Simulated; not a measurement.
# Cu (Fm-3m) as a conductor: channels at the Fermi level, part 3 of 3

Aim: how many channels does Cu (Fm-3m) offer at the Fermi level, and how does that depend on direction?

unnamed code; plane-wave DFT, PBE, PAW files; ballistic transport by layer matching (Landauer), zero bias.

So far. Step 6 (Current along the normal of (210)): The ballistic conductance of the lead is 1.1e15 S/m², 5.2 % over the 1.1e15 S/m² of the last finished run.

**10. Transmission mesh of span 130 Å: output.transmission.kmesh = [60, 60]**

This rung of the mesh ladder takes 60×60 points.

File input.yaml:

```yaml
crystal:
  lattice:
    - [2.5561627297, 0.0, 0.0]
    - [-1.2780813649, 2.2137018601, 0.0]
    - [0.0, 0.0, 6.2612943873]
  atoms:
    - { symbol: Cu, position: [0.0, 0.0, 0.0] }
    - { symbol: Cu, position: [0.3333333333, 0.6666666667, 0.3333333333] }
    - { symbol: Cu, position: [0.6666666667, 0.3333333333, 0.6666666667] }
hamiltonian:
  xc: pbe
scf:
  occupations: { method: fermi_dirac, width: 0.1 }
kpoints:
  mp_grid: { grid: [18, 18, 7] }
output:
  transmission:
    leads: [[0, 0]]
    kmesh: [60, 60]
    e_range: [-0.27, 0.27]
    de: 0.036
```

Run with:

```sh
> dft run input.yaml --threads 8 --pin off --max-ram 15360MiB --backend cpu --events-out ev --progress --plain --runs-dir out
```

Numbers of over 12 decimals in the logs are rounded to 6 here.

The log of the run:

```text
[...]
Crystal: 3 atoms, lattice volume = 35.430 Å³
Basis set: ecut = 420 eV, 723 PW (Γ)
Bands: 35, of which v1, the nominal top of the filled ones, is band 29 counted from 1 (28 counted from 0)
Symmetry: 36 space group operations
[...]
k-points: 229 of 2268
[...]
SCF iter   1: F=—  HF=-19875.535898 eV  |F-HF|=—  |Δ(HF+E_count)|=         —  Δρ=8.20e-4  dr2=7.57e-5  ethr=1.77e-3  ⟨swp⟩=5.1  Hψ=26106  notcnv=0  defer=95
[...]
SCF iter   6: F=-19875.536346 eV  HF=-19875.536346 eV  |F-HF|=1.87e-9  |Δ(HF+E_count)|=   5.28e-9  Δρ=4.05e-6  dr2=4.98e-9  ethr=1.65e-10  ⟨swp⟩=3.8  Hψ=23104  notcnv=0
SCF 1 converged in 6 iterations: F = -19875.536346 eV  dr2 = 4.98e-9
[...]
transmission: 272 of 2648 steps passed
transmission: 536 of 2648 steps passed
[...]
transmission: 2648 of 2648 steps passed
SCF converged after 6 iterations
Free energy (F): -19875.536346 eV
[...]
Internal energy: -19875.506591 eV  (E = F + TS)
E sigma→0 (E₀):  -19875.521469 eV
Entropy (-TS):   -0.029755 eV (-9.918 meV/atom)
Fermi energy:    16.774521 eV
[...]
--- Band table (eV; the first three rows and the last of 229) ---
  k-point 0: bands = [... 25 lower, 14.5990, 14.9014, 14.9014, 14.9014, 14.9014, 25.3550, 25.3550, 38.5651, ... 2 higher]
  k-point 1: bands = [... 25 lower, 14.5926, 14.7705, 14.7705, 15.0239, 15.0239, 23.4120, 27.4878, 38.2362, ... 2 higher]
  k-point 2: bands = [... 25 lower, 14.6575, 14.6575, 14.9563, 15.1175, 15.1175, 21.7620, 29.7618, 37.0320, ... 2 higher]
  k-point 228: bands = [... 25 lower, 15.1349, 15.1349, 20.2912, 20.2912, 20.2912, 21.5957, 21.5957, 21.5957, ... 2 higher]
--- Transmission ---
  basis      : 55 plane waves across, 8 finite elements along
  points     : 331, standing for a mesh of 60 x 60
[...]
crystal 0  : Cu3, at the sites [0, 0], period 6.2613 Å: whole cells are its period
[...]
filled         : 14.1 meV under the level at which it is neutral
    channels       : 7.991667e-1 a spin
[...]
slowest decay  : 0.0427 /Å at (0.0833, 0.0167)
```

It took 12 s on 8 threads of AMD EPYC 9R45, shared host; peak memory 0.58 GiB.

This step gave:

```
free energy                                : -19875.5363 eV
energy at zero smearing                    : -19875.5215 eV
Fermi energy                               : 16.77 eV
cell area                                  : 5.659 Å²
ballistic conductance of the lead          : 1.09e15 S/m²
estimated errors of the lead's conductance : 0, 1.2, 0.1 % (band edges, k-mesh, distance from neutral)
lead conductance per cell                  : 0.7990 G₀
```

Per spin. Open channels, zone mean, lead against energy, zero at the Fermi level:

| energy (eV) | open channels, zone mean, lead |
| --- | --- |
| -0.270 | 0.774 |
| -0.234 | 0.774 |
| -0.198 | 0.774 |
| -0.162 | 0.781 |
| -0.126 | 0.782 |
| -0.090 | 0.782 |
| -0.054 | 0.796 |
| -0.018 | 0.799 |
| 0.018 | 0.799 |
| 0.054 | 0.802 |
| 0.090 | 0.804 |
| 0.126 | 0.804 |
| 0.162 | 0.804 |
| 0.198 | 0.807 |
| 0.234 | 0.819 |
| 0.270 | 0.823 |

Open channels over k1 and k2. At -0.0180 eV from the Fermi level (the log's summary may quote the solved energy on the other side of it).

Values, 12 rows by 16 columns, each cell a mean:
```
1.00 1.00 1.00 1.00 1.00 1.00 1.00 1.00 1.00 0.95 0.25 0.20 0.20 0.20 0.27 0.77
1.00 1.00 1.00 1.00 1.00 1.00 1.00 1.00 1.00 1.00 0.63 0.04 0.00 0.00 0.00 0.27
1.00 1.00 1.00 1.00 1.00 1.00 1.00 1.00 1.00 1.00 1.00 0.84 0.16 0.00 0.00 0.27
1.00 1.00 1.00 1.00 1.00 1.00 1.00 1.00 1.00 1.00 1.00 1.00 0.96 0.37 0.00 0.27
1.00 1.00 1.00 1.00 1.00 1.00 0.81 0.60 0.89 1.00 1.00 1.00 1.00 1.00 0.69 0.61
1.00 1.00 1.00 1.00 1.00 1.00 0.45 0.00 0.04 0.68 1.00 1.00 1.00 1.00 1.00 1.00
1.00 1.00 1.00 1.00 1.00 1.00 0.92 0.28 0.00 0.13 1.00 1.00 1.00 1.00 1.00 1.00
0.68 0.36 0.89 1.00 1.00 1.00 1.00 1.00 0.85 0.88 1.00 1.00 1.00 1.00 1.00 1.00
0.53 0.00 0.08 0.72 1.00 1.00 1.00 1.00 1.00 1.00 1.00 1.00 1.00 1.00 1.00 1.00
0.53 0.00 0.00 0.00 0.48 0.99 1.00 1.00 1.00 1.00 1.00 1.00 1.00 1.00 1.00 1.00
0.59 0.00 0.00 0.00 0.00 0.24 0.95 1.00 1.00 1.00 1.00 1.00 1.00 1.00 1.00 1.00
0.96 0.53 0.40 0.40 0.40 0.40 0.81 1.00 1.00 1.00 1.00 1.00 1.00 1.00 1.00 1.00
```
Columns: k1 (b1) from -0.5 to 0.483; rows upwards: k2 (b2) from -0.5 to 0.483.

K parallel (0, 0); listed up to 1.5 Å⁻¹. The Im kz of the slowest decaying states by energy, zero at the Fermi level:

| energy (eV) | decay 1 (Å⁻¹) | decay 2 (Å⁻¹) | decay 3 (Å⁻¹) | decay 4 (Å⁻¹) |
| --- | --- | --- | --- | --- |
| -0.270 | 0.166 | 0.838 | 1.13 | 1.24 |
| -0.234 | 0.168 | 0.845 | 1.13 | 1.25 |
| -0.198 | 0.171 | 0.853 | 1.13 | 1.25 |
| -0.162 | 0.173 | 0.861 | 1.14 | 1.26 |
| -0.126 | 0.175 | 0.868 | 1.14 | 1.27 |
| -0.090 | 0.178 | 0.875 | 1.15 | 1.27 |
| -0.054 | 0.180 | 0.882 | 1.15 | 1.28 |
| -0.018 | 0.182 | 0.889 | 1.15 | 1.28 |
| 0.018 | 0.184 | 0.896 | 1.16 | 1.29 |
| 0.054 | 0.185 | 0.902 | 1.16 | 1.29 |
| 0.090 | 0.187 | 0.909 | 1.16 | 1.30 |
| 0.126 | 0.189 | 0.915 | 1.17 | 1.31 |
| 0.162 | 0.190 | 0.921 | 1.17 | 1.31 |
| 0.198 | 0.192 | 0.928 | 1.17 | 1.32 |
| 0.234 | 0.193 | 0.933 | 1.17 | 1.32 |
| 0.270 | 0.195 | 0.939 | 1.18 | 1.33 |

**11. Conductance against the mesh**

This step: plane-wave DFT, PBE, PAW files; ballistic transport by layer matching (Landauer), zero bias; conductance against the mesh across the current.

Table of ballistic conductance of the lead by span of the mesh:

| span of the mesh (Å) | ballistic conductance of the lead (S/m²) |
| --- | --- |
| 20.0 | 1.2e15 |
| 40.0 | 1.1e15 |
| 80.0 | 1.1e15 |
| 130.0 | 1.1e15 |

**12. Results**

| Property | Result |
| --- | --- |
| Sharvin conductance along the normal of (100) | 1.1e15 S/m² |
| Sharvin conductance along the normal of (110) | 1.1e15 S/m² |
| Sharvin conductance along the normal of (111) | 1.1e15 S/m² |
| Sharvin conductance along the normal of (210) | 1.1e15 S/m² |
| DOS at the Fermi level per atom | 0.304 states/eV an atom |
| r.m.s. Fermi speed | 1.1e6 m/s |
| resistivity × relaxation time | 6.1e-22 Ω m s |

In words: Cu (Fm-3m) conducts ballistically at 1.1 to 1.1×10¹⁵ S/m², near copper's free-electron value, G0 k_F²/4π = 1.14×10¹⁵ S/m² for k_F = 1.36 Å⁻¹. The mean over these directions is 1.1×10¹⁵ S/m²; for a spherical Fermi surface 3/(4 G/A) would give ρλ = 6.7×10⁻¹⁶ Ω m², and narrow wires want a small ρλ. The best direction conducts 5.7 % more than the worst; with an error estimate of up to 3 % on each value, that isn't resolved. With the measured resistivity, 1.725 µΩ cm at 300 K (CRC Handbook of Chemistry and Physics, 84th ed., 2003, Electrical Resistivity of Pure Metals), ρτ gives a relaxation time of 36 fs and a mean free path near 39 nm. A ballistic conductance counts channels; it says nothing of how often electrons scatter.

[Logs are printed without paths, hosts, clocks, repeated set-up lines and the standing remarks that a program may print on its own settings, such as how far it seeks lower states.]

[Hosts, paths, dates, database ids (printed as entryN), source tags and the programs' standing remarks are cut or masked in the printed files.]
